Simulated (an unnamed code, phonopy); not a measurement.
# How Be2C (Fm-3m) expands on warming, part 2 of 3

Wanted: α(T), C_P(T) and B(T) of Be2C in the quasi-harmonic approximation.

Experimental results on record:
- heat capacity C_P per formula unit 43.3 J/mol/K near room temperature (given in “High-Throughput Prediction of Finite-Temperature Properties using the Quasi-Harmonic Approximation”, 2016, arXiv:1603.06924)

unnamed code; DFT RPBE, scalar-relativistic, plane waves, PAW.

So far. Step 2 (A first coarse run): The start is under 4.0 GPa at this level and looks like an insulator or semiconductor on this mesh. Step 4 (Relaxing to small residual forces and stress): The residual pressure is 0.0023 GPa, small enough for phonons. The relaxed cell has a = 4.359 Å (conventional setting).

The database entry behind the starting cell differs from later determinations by our own check (0.1 to 0.3 % short, probably kX units), so it need not match the best structure at ambient conditions.

## 5. The quasi-harmonic study, q-mesh 2×2×2

Thermal expansion follows from how the free energy of the vibrations (and of the electrons in a metal) changes with strain, so the program makes strained cells, their phonons and a fit in one run.

input.yaml

```yaml
crystal:
  lattice:
    - [0.0, 2.1793649655, 2.1793649655]
    - [2.1793649655, 0.0, 2.1793649655]
    - [2.1793649655, 2.1793649655, 0.0]
  atoms:
    - { symbol: Be, position: [0.25, 0.25, 0.25] }
    - { symbol: Be, position: [0.75, 0.75, 0.75] }
    - { symbol: C, position: [0.0, 0.0, 0.0] }
kpoints:
  mp_grid: { grid: [12, 12, 12] }
hamiltonian:
  xc: rpbe
scf:
  occupations: { method: fixed }
output:
  eigenvalues: true
phonons:
  method: dfpt
  qmesh: [2, 2, 2]
  temperatures: { t_max: 1200.0, t_step: 50 }
  thermal_expansion: {}
```

Started as:

```console
dft run input.yaml --threads 4 --pin off --max-ram 8192MiB --backend cpu --events-out ev --progress --plain --runs-dir out
```

Numbers of over 12 decimals in the logs are rounded to 6 here.

The log of the run:

```text
Warning: phonons: the dynamical matrix that this run interpolates holds no multipole term above the dipole-dipole one, and a site of this crystal is no centre of inversion, so its interpolated transverse optical and acoustic branches and sound speeds can stay off near Gamma, and the density of states and the thermodynamics with them. What a run solves at a wave vector of phonons.qpoints, Gamma apart, where the deck admits one, is free of this, and under fd what a larger phonons.supercell samples
[...]
Crystal: 3 atoms, lattice volume = 20.702 Å³
Basis set: ecut = 487.2 eV, 531 PW (Γ), exchange–correlation on 48×48×48 points (8 copies of the dense FFT grid, shifted against one another)
Bands: 8, of which v1, the nominal top of the filled ones, is band 4 counted from 1 (3 counted from 0)
Symmetry: 48 space group operations
[...]
k-points: 72 of 1728
[...]
SCF iter   1: F=—  HF=-440.224602 eV  |F-HF|=—  |Δ(HF+E_count)|=         —  Δρ=2.43e-3  dr2=5.91e-4  ethr=1.77e-3  ⟨swp⟩=4.3  Hψ=3804  notcnv=0  defer=77
[...]
SCF iter   7: F=-440.224895 eV  HF=-440.224895 eV  |F-HF|=1.71e-13  |Δ(HF+E_count)|=  6.54e-11  Δρ=7.84e-8  dr2=1.15e-12  ethr=1.00e-12  ⟨swp⟩=5.9  Hψ=2806  notcnv=0
SCF 1 converged in 7 iterations: F = -440.224895 eV  dr2 = 1.15e-12
[...]
relax step   1: F+E_penalty+E_count = -440.22489526 eV  Δ(F+E_penalty+E_count) = +0.000e0 eV  max|allowed force component| = 3.392e-17 eV/Å  Δτ_max = 0.0000 Å  (7 SCF iters, accepted)
SCF converged after 7 iterations
Free energy (F): -440.224895 eV
[...]
Internal energy: -440.224895 eV  (E = F + TS)
E sigma→0 (E₀):  -440.224895 eV
Fermi energy:    9.457214 eV
[...]
--- Stress (GPa, compression-positive) ---
       -0.002770       0.000000       0.000000
        0.000000      -0.002770       0.000000
        0.000000       0.000000      -0.002770
  P = ⅓ Tr σ = -0.0028 GPa (-0.028 kbar)
--- Band table (eV; the first three rows and the last of 72) ---
[...]
── thermal expansion: 3 new cells, 3 in all ──
thermal expansion: relaxation of cell 2
thermal expansion: relaxation of cell 3
── thermal expansion: 2 new cells, 5 in all ──
thermal expansion: relaxation of cell 4
thermal expansion: lower-state search of cell 4
thermal expansion: electrons of cell 4
thermal expansion: phonons of cell 4
thermal expansion: relaxation of cell 5
thermal expansion: electrons of cell 1
thermal expansion: electrons of cell 2
thermal expansion: electrons of cell 3
thermal expansion: electrons of cell 5
thermal expansion: phonons of cell 5
── thermal expansion: 6 new cells, 11 in all ──
thermal expansion: relaxation of cell 6
thermal expansion: relaxation of cell 7
thermal expansion: relaxation of cell 8
thermal expansion: relaxation of cell 9
thermal expansion: relaxation of cell 10
thermal expansion: relaxation of cell 11
thermal expansion: electrons of cell 6
thermal expansion: electrons of cell 7
thermal expansion: electrons of cell 8
thermal expansion: electrons of cell 9
thermal expansion: electrons of cell 10
thermal expansion: electrons of cell 11
thermal expansion: phonons of cell 6
thermal expansion: phonons of cell 7
thermal expansion: phonons of cell 8
WARN: thermal expansion: narrow_supercell: the supercell is narrow for a crystal that has a band gap and may be polar, so the expansion can be far off: type phonons.supercell or phonons.qmesh [3, 3, 3] or more in a new run
--- Relaxed structure (1 steps of the walk, 1 accepted, 0 SCFs on fresh bases) ---
  F+E_penalty+E_count = -440.22489526 eV   max|allowed force component| = 3.392e-17 eV/Å
  atoms:
    - { symbol: Be, position: [0.25, 0.25, 0.25] }
    - { symbol: Be, position: [0.750000, 0.750000, 0.750000] }
    - { symbol: C, position: [0.0, 0.0, 0.0] }
--- Thermal expansion: 11 cells in 3 rounds, 0 GPa ---
  no lower state was reached at cell 4
  without vibrations: a 3.08207, b 3.08207, c 3.08207 Å, V 20.7020 Å³, B 194.28 GPa
  at 0 K: a 3.09973, b 3.09973, c 3.09973 Å, V 21.0600 Å³, B 187.18 GPa
  zero-point expansion: a +0.573, b +0.573, c +0.573, V +1.729 %
      T/K        a/Å        b/Å        c/Å       V/Å³ | expansion of a, b, c, V (1e-6/K)   | that of V in the mean from 25 °C | C_P, C_V (J/mol K of the cell) | B_T, B_S (GPa)
     0.00    3.09973    3.09973    3.09973    21.0600 |    0.00    0.00    0.00    0.00 |    8.61 |     0.000     0.000 |   187.18   187.18
   150.00    3.10000    3.10000    3.10000    21.0654 |    2.32    2.32    2.32    6.95 |   15.60 |    12.123    12.106 |   186.75   187.02
   298.15    3.10239    3.10239    3.10239    21.1142 |    7.78    7.78    7.78   23.33 |       - |    40.893    40.513 |   184.04   185.76
   400.00    3.10525    3.10525    3.10525    21.1725 |   10.11   10.11   10.11   30.33 |   27.13 |    53.059    52.207 |   181.41   184.37
   550.00    3.11048    3.11048    3.11048    21.2798 |   12.17   12.17   12.17   36.50 |   31.15 |    63.194    61.531 |   177.12   181.90
   700.00    3.11648    3.11648    3.11648    21.4032 |   13.44   13.44   13.44   40.33 |   34.06 |    68.820    66.287 |   172.55   179.14
   850.00    3.12300    3.12300    3.12300    21.5379 |   14.39   14.39   14.39   43.18 |   36.36 |    72.411    68.961 |   167.78   176.17
  1000.00    3.12995    3.12995    3.12995    21.6818 |   15.20   15.20   15.20   45.61 |   38.31 |    75.017    70.593 |   162.84   173.05
  1150.00    3.13727    3.13727    3.13727    21.8345 |   15.97   15.97   15.97   47.90 |   40.05 |    77.130    71.657 |   157.74   169.79
  1200.00    3.13980    3.13980    3.13980    21.8872 |   16.22   16.22   16.22   48.66 |   40.60 |    77.773    71.931 |   156.00   168.67
  the static fit leaves 0.000 meV an atom of the energies and, of the stresses, 0.000 GPa of each cell's largest along a strain (root mean squares over the cells), whose Pulay part it has at -0.010 GPa
  vibrations' free energy: its fit leaves 0.0002 meV an atom at the most
  the electrons' free energy at temperature is in it; its fit leaves 0.0000 meV an atom at the most
  free energies summed between the sampled wave vectors
  estimated error of the fitted expansion in any direction: up to 0.021e-6/K, at 1200 K (an estimate, not a bound: it was exceeded on models of known expansion)
  by sums over the sampled wave vectors an expansion of the volume parts by up to 1.62e-6/K
  by a static energy of one degree less an expansion of the volume parts by up to 0.03e-6/K
  band gaps on the cells' k-points are 1.110 to 1.163 eV
  narrow_supercell: the supercell is narrow for a crystal that has a band gap and may be polar, so the expansion can be far off: type phonons.supercell or phonons.qmesh [3, 3, 3] or more in a new run
```

The job ended after 77 s (4 threads of Intel Xeon Platinum 8488C (Sapphire Rapids), shared host; peak memory 0.7 GiB).

Numbers from this step:

* pressure: -0.002770 GPa
* volume expansion coefficient at 298 K: 23.33 1e-6/K
* C_P at 298 K: 13.63 J/mol-atom/K
* entropy at 298 K: 7.171 J/mol-atom/K
* isothermal bulk modulus at 298 K: 184.0 GPa
* Grüneisen parameter at 298 K: 1.347
* volume at 298 K: 7.038 Å³/atom
* principal linear expansion coefficients at 298 K: 7.776, 7.776, 7.776 1e-6/K

Strained cells of the study; zero-point energy where phonons were solved; the pressures are stresses at a fixed cutoff and can carry an offset from the finite basis. Expansion cells, by row:

| cell | \|a\| (Å) | \|b\| (Å) | \|c\| (Å) | V (Å³/atom) | E - E_lowest (meV/atom) | pressure, compression positive (GPa) | gap (eV) | zero-point energy (meV/atom) |
| --- | --- | --- | --- | --- | --- | --- | --- | --- |
| 1 | 3.082 | 3.082 | 3.082 | 6.901 | 0 | -0.013 | 1.151 | - |
| 2 | 3.107 | 3.107 | 3.107 | 7.068 | 2.365 | -4.466 | 1.142 | - |
| 3 | 3.058 | 3.058 | 3.058 | 6.738 | 2.417 | 4.829 | 1.161 | - |
| 4 | 3.082 | 3.082 | 3.082 | 6.902 | 0 | -0.038 | 1.151 | 111.7 |
| 5 | 3.098 | 3.098 | 3.098 | 7.006 | 0.947 | -2.868 | 1.145 | 109.5 |
| 6 | 3.12 | 3.12 | 3.12 | 7.159 | 5.555 | -6.708 | 1.136 | 106.5 |
| 7 | 3.139 | 3.139 | 3.139 | 7.292 | 12.35 | -9.726 | 1.129 | 103.9 |
| 8 | 3.158 | 3.158 | 3.158 | 7.426 | 21.73 | -12.55 | 1.121 | 101.4 |
| 9 | 3.052 | 3.052 | 3.052 | 6.698 | 3.767 | 6.085 | 1.163 | - |
| 10 | 3.067 | 3.067 | 3.067 | 6.799 | 0.926 | 2.945 | 1.157 | - |
| 11 | 3.184 | 3.184 | 3.184 | 7.606 | 37.73 | -15.94 | 1.11 | - |

Quasi-harmonic; a, b, c are the run's own cell vectors. Expansion, by row:

| T (K) | a (Å) | b (Å) | c (Å) | alpha (deg) | beta (deg) | gamma (deg) | cell volume (Å³/cell) | alpha_a (1e-6/K) | alpha_b (1e-6/K) | alpha_c (1e-6/K) | alpha_V (1e-6/K) | C_P (J/mol-atom/K) | C_V (J/mol-atom/K) | S (J/mol-atom/K) | B_T (GPa) | B_S (GPa) | Grueneisen | extrapolation | fit error (1e-6/K) |
| --- | --- | --- | --- | --- | --- | --- | --- | --- | --- | --- | --- | --- | --- | --- | --- | --- | --- | --- | --- |
| 0 | 3.1 | 3.1 | 3.1 | 60 | 60 | 60 | 21.06 | 0 | 0 | 0 | 0 | 0 | 0 | 0 | 187.2 | 187.2 | - | 0 | 0 |
| 50 | 3.1 | 3.1 | 3.1 | 60 | 60 | 60 | 21.06 | 0.04 | 0.04 | 0.04 | 0.11 | 0.082 | 0.082 | 0.023 | 187.2 | 187.2 | 1.069 | 0 | 0 |
| 100 | 3.1 | 3.1 | 3.1 | 60 | 60 | 60 | 21.06 | 0.67 | 0.67 | 0.67 | 2.01 | 1.193 | 1.192 | 0.318 | 187.1 | 187.2 | 1.332 | 0 | 0 |
| 150 | 3.1 | 3.1 | 3.1 | 60 | 60 | 60 | 21.07 | 2.32 | 2.32 | 2.32 | 6.95 | 4.041 | 4.035 | 1.294 | 186.8 | 187 | 1.359 | 0 | 0 |
| 200 | 3.101 | 3.101 | 3.101 | 60 | 60 | 60 | 21.08 | 4.35 | 4.35 | 4.35 | 13.05 | 7.603 | 7.576 | 2.942 | 186.1 | 186.7 | 1.356 | 0 | 0 |
| 250 | 3.101 | 3.101 | 3.101 | 60 | 60 | 60 | 21.09 | 6.25 | 6.25 | 6.25 | 18.74 | 10.94 | 10.87 | 5.006 | 185.1 | 186.3 | 1.351 | 0 | 0 |
| 298.1 | 3.102 | 3.102 | 3.102 | 60 | 60 | 60 | 21.11 | 7.78 | 7.78 | 7.78 | 23.33 | 13.63 | 13.5 | 7.171 | 184 | 185.8 | 1.347 | 0 | 0.01 |
| 300 | 3.102 | 3.102 | 3.102 | 60 | 60 | 60 | 21.12 | 7.83 | 7.83 | 7.83 | 23.49 | 13.72 | 13.59 | 7.256 | 184 | 185.7 | 1.347 | 0 | 0.01 |
| 350 | 3.104 | 3.104 | 3.104 | 60 | 60 | 60 | 21.14 | 9.1 | 9.1 | 9.1 | 27.29 | 15.94 | 15.74 | 9.544 | 182.7 | 185.1 | 1.345 | 0 | 0.01 |
| 400 | 3.105 | 3.105 | 3.105 | 60 | 60 | 60 | 21.17 | 10.11 | 10.11 | 10.11 | 30.33 | 17.69 | 17.4 | 11.79 | 181.4 | 184.4 | 1.344 | 0 | 0.01 |
| 450 | 3.107 | 3.107 | 3.107 | 60 | 60 | 60 | 21.21 | 10.93 | 10.93 | 10.93 | 32.79 | 19.07 | 18.7 | 13.96 | 180 | 183.6 | 1.344 | 0 | 0.01 |
| 500 | 3.109 | 3.109 | 3.109 | 60 | 60 | 60 | 21.24 | 11.6 | 11.6 | 11.6 | 34.81 | 20.17 | 19.71 | 16.02 | 178.6 | 182.8 | 1.345 | 0 | 0.01 |
| 550 | 3.11 | 3.11 | 3.11 | 60 | 60 | 60 | 21.28 | 12.17 | 12.17 | 12.17 | 36.5 | 21.07 | 20.51 | 17.99 | 177.1 | 181.9 | 1.346 | 0 | 0.01 |
| 600 | 3.112 | 3.112 | 3.112 | 60 | 60 | 60 | 21.32 | 12.65 | 12.65 | 12.65 | 37.94 | 21.8 | 21.15 | 19.86 | 175.6 | 181 | 1.348 | 0 | 0.01 |
| 650 | 3.114 | 3.114 | 3.114 | 60 | 60 | 60 | 21.36 | 13.07 | 13.07 | 13.07 | 39.21 | 22.42 | 21.67 | 21.63 | 174.1 | 180.1 | 1.351 | 0 | 0.01 |
| 700 | 3.116 | 3.116 | 3.116 | 60 | 60 | 60 | 21.4 | 13.44 | 13.44 | 13.44 | 40.33 | 22.94 | 22.1 | 23.31 | 172.6 | 179.1 | 1.353 | 0 | 0.01 |
| 750 | 3.119 | 3.119 | 3.119 | 60 | 60 | 60 | 21.45 | 13.79 | 13.79 | 13.79 | 41.36 | 23.39 | 22.45 | 24.91 | 171 | 178.2 | 1.356 | 0 | 0.01 |
| 800 | 3.121 | 3.121 | 3.121 | 60 | 60 | 60 | 21.49 | 14.1 | 14.1 | 14.1 | 42.3 | 23.79 | 22.74 | 26.43 | 169.4 | 177.2 | 1.359 | 0 | 0.01 |
| 850 | 3.123 | 3.123 | 3.123 | 60 | 60 | 60 | 21.54 | 14.39 | 14.39 | 14.39 | 43.18 | 24.14 | 22.99 | 27.88 | 167.8 | 176.2 | 1.363 | 0 | 0.02 |
| 900 | 3.125 | 3.125 | 3.125 | 60 | 60 | 60 | 21.58 | 14.67 | 14.67 | 14.67 | 44.02 | 24.45 | 23.2 | 29.27 | 166.2 | 175.2 | 1.366 | 0 | 0.02 |
| 950 | 3.128 | 3.128 | 3.128 | 60 | 60 | 60 | 21.63 | 14.94 | 14.94 | 14.94 | 44.83 | 24.74 | 23.38 | 30.6 | 164.5 | 174.1 | 1.37 | 0 | 0.02 |
| 1000 | 3.13 | 3.13 | 3.13 | 60 | 60 | 60 | 21.68 | 15.2 | 15.2 | 15.2 | 45.61 | 25.01 | 23.53 | 31.88 | 162.8 | 173.1 | 1.374 | 0 | 0.02 |
| 1050 | 3.132 | 3.132 | 3.132 | 60 | 60 | 60 | 21.73 | 15.46 | 15.46 | 15.46 | 46.38 | 25.25 | 23.66 | 33.1 | 161.2 | 172 | 1.378 | 0 | 0.02 |
| 1100 | 3.135 | 3.135 | 3.135 | 60 | 60 | 60 | 21.78 | 15.71 | 15.71 | 15.71 | 47.14 | 25.49 | 23.78 | 34.28 | 159.5 | 170.9 | 1.382 | 0 | 0.01 |
| 1150 | 3.137 | 3.137 | 3.137 | 60 | 60 | 60 | 21.83 | 15.97 | 15.97 | 15.97 | 47.9 | 25.71 | 23.89 | 35.42 | 157.7 | 169.8 | 1.386 | 0 | 0.02 |
| 1200 | 3.14 | 3.14 | 3.14 | 60 | 60 | 60 | 21.89 | 16.22 | 16.22 | 16.22 | 48.66 | 25.92 | 23.98 | 36.52 | 156 | 168.7 | 1.391 | 0 | 0.02 |

The expansion coefficient by temperature; values in 1e-6/K:

| temperature (K) | volume | principal 1 |
| --- | --- | --- |
| 0 | 0 | 0 |
| 50 | 0.11 | 0.04 |
| 100 | 2.01 | 0.67 |
| 150 | 6.95 | 2.32 |
| 200 | 13.1 | 4.35 |
| 250 | 18.7 | 6.25 |
| 298 | 23.3 | 7.78 |
| 300 | 23.5 | 7.83 |
| 350 | 27.3 | 9.1 |
| 400 | 30.3 | 10.1 |
| 450 | 32.8 | 10.9 |
| 500 | 34.8 | 11.6 |
| 550 | 36.5 | 12.2 |
| 600 | 37.9 | 12.7 |
| 650 | 39.2 | 13.1 |
| 700 | 40.3 | 13.4 |
| 750 | 41.4 | 13.8 |
| 800 | 42.3 | 14.1 |
| 850 | 43.2 | 14.4 |
| 900 | 44.0 | 14.7 |
| 950 | 44.8 | 14.9 |
| 1000 | 45.6 | 15.2 |
| 1050 | 46.4 | 15.5 |
| 1100 | 47.1 | 15.7 |
| 1150 | 47.9 | 16.0 |
| 1200 | 48.7 | 16.2 |

At 298 K the volume expansion is 23.3 × 10⁻⁶/K and B_T is 184 GPa. The log warns that this q-mesh is too narrow, so the figure can be far off. The program raised the cutoff to 487.2 eV by itself: with no cutoff typed, the study takes about 1.16 times the default for its relaxations and scales it with the volume for the phonons.

## 6. Free-energy fit

This step: DFT RPBE, scalar-relativistic, plane waves, PAW (phonopy 4.10.0).

This step gave:

- volume expansion coefficient at 300 K: 23.33 1e-6/K
- isothermal bulk modulus at 300 K: 184.0 GPa
- C_P at 300 K: 13.67 J/mol-atom/K
- Grüneisen parameter at 300 K: 1.338

Table of energy (each curve on its own zero) by volume; values in meV/atom:

| volume (Å³/atom) | static | F at 0 K | F at 300 K | F at 1200 K |
| --- | --- | --- | --- | --- |
| 6.902 | 0 | 5.08 | 5.87 | 15.5 |
| 7.006 | 0.95 | 3.9 | 4.39 | 10.2 |
| 7.159 | 5.55 | 5.45 | 5.46 | 5.45 |
| 7.292 | 12.3 | 9.67 | 9.25 | 4.16 |
| 7.426 | 21.7 | 16.5 | 15.6 | 5.27 |

Phonopy-qha, vinet fit of F(V) at each temperature. Qha vinet, by row:

| T (K) | fitted volume (Å³/atom) | alpha_V (1e-6/K) | B_T (GPa) | C_P (J/mol-atom/K) | Grueneisen |
| --- | --- | --- | --- | --- | --- |
| 100 | 7.02 | 2.54 | 187.1 | 1.232 | 1.683 |
| 150 | 7.022 | 7.14 | 186.8 | 3.986 | 1.397 |
| 200 | 7.025 | 12.98 | 186.1 | 7.512 | 1.349 |
| 250 | 7.031 | 18.58 | 185.1 | 10.86 | 1.34 |
| 300 | 7.038 | 23.33 | 184 | 13.67 | 1.338 |
| 350 | 7.047 | 27.17 | 182.8 | 15.91 | 1.339 |
| 400 | 7.058 | 30.24 | 181.4 | 17.67 | 1.34 |
| 450 | 7.069 | 32.72 | 180 | 19.06 | 1.341 |
| 500 | 7.081 | 34.75 | 178.6 | 20.17 | 1.343 |
| 550 | 7.093 | 36.46 | 177.1 | 21.07 | 1.345 |
| 600 | 7.106 | 37.91 | 175.6 | 21.81 | 1.347 |
| 650 | 7.12 | 39.18 | 174.1 | 22.42 | 1.35 |
| 700 | 7.134 | 40.32 | 172.6 | 22.95 | 1.353 |
| 750 | 7.149 | 41.34 | 171 | 23.4 | 1.356 |
| 800 | 7.164 | 42.29 | 169.4 | 23.79 | 1.359 |
| 850 | 7.179 | 43.17 | 167.8 | 24.14 | 1.363 |
| 900 | 7.195 | 44.02 | 166.2 | 24.46 | 1.366 |
| 950 | 7.211 | 44.83 | 164.5 | 24.75 | 1.37 |
| 1000 | 7.227 | 45.61 | 162.8 | 25.01 | 1.374 |
| 1050 | 7.244 | 46.38 | 161.2 | 25.26 | 1.378 |
| 1100 | 7.261 | 47.14 | 159.5 | 25.49 | 1.382 |
| 1150 | 7.278 | 47.9 | 157.8 | 25.72 | 1.387 |

Table of volume expansion coefficient by temperature; values in 1e-6/K:

| temperature (K) | phonopy-qha, Vinet | unnamed code's own study |
| --- | --- | --- |
| 100 | 2.54 | 2.01 |
| 150 | 7.14 | 6.95 |
| 200 | 13.0 | 13.1 |
| 250 | 18.6 | 18.7 |
| 300 | 23.3 | 23.5 |
| 350 | 27.2 | 27.3 |
| 400 | 30.2 | 30.3 |
| 450 | 32.7 | 32.8 |
| 500 | 34.8 | 34.8 |
| 550 | 36.5 | 36.5 |
| 600 | 37.9 | 37.9 |
| 650 | 39.2 | 39.2 |
| 700 | 40.3 | 40.3 |
| 750 | 41.3 | 41.4 |
| 800 | 42.3 | 42.3 |
| 850 | 43.2 | 43.2 |
| 900 | 44.0 | 44.0 |
| 950 | 44.8 | 44.8 |
| 1000 | 45.6 | 45.6 |
| 1050 | 46.4 | 46.4 |
| 1100 | 47.1 | 47.1 |
| 1150 | 47.9 | 47.9 |

The fit gives a volume expansion of 23.3 × 10⁻⁶/K at 300 K, against 23.3 at 298 K from the study itself, whose static fit uses more cells.

[end of part 2 of 3]

[Logs are printed without paths, hosts, clocks, repeated set-up lines and the standing remarks that a program may print on its own settings, such as how far it seeks lower states.]

[Hosts, paths, dates, database ids (printed as entryN), source tags and the programs' standing remarks are cut or masked in the printed files.]

[A step with changed settings may run another functional than the one named; its input shows which.]
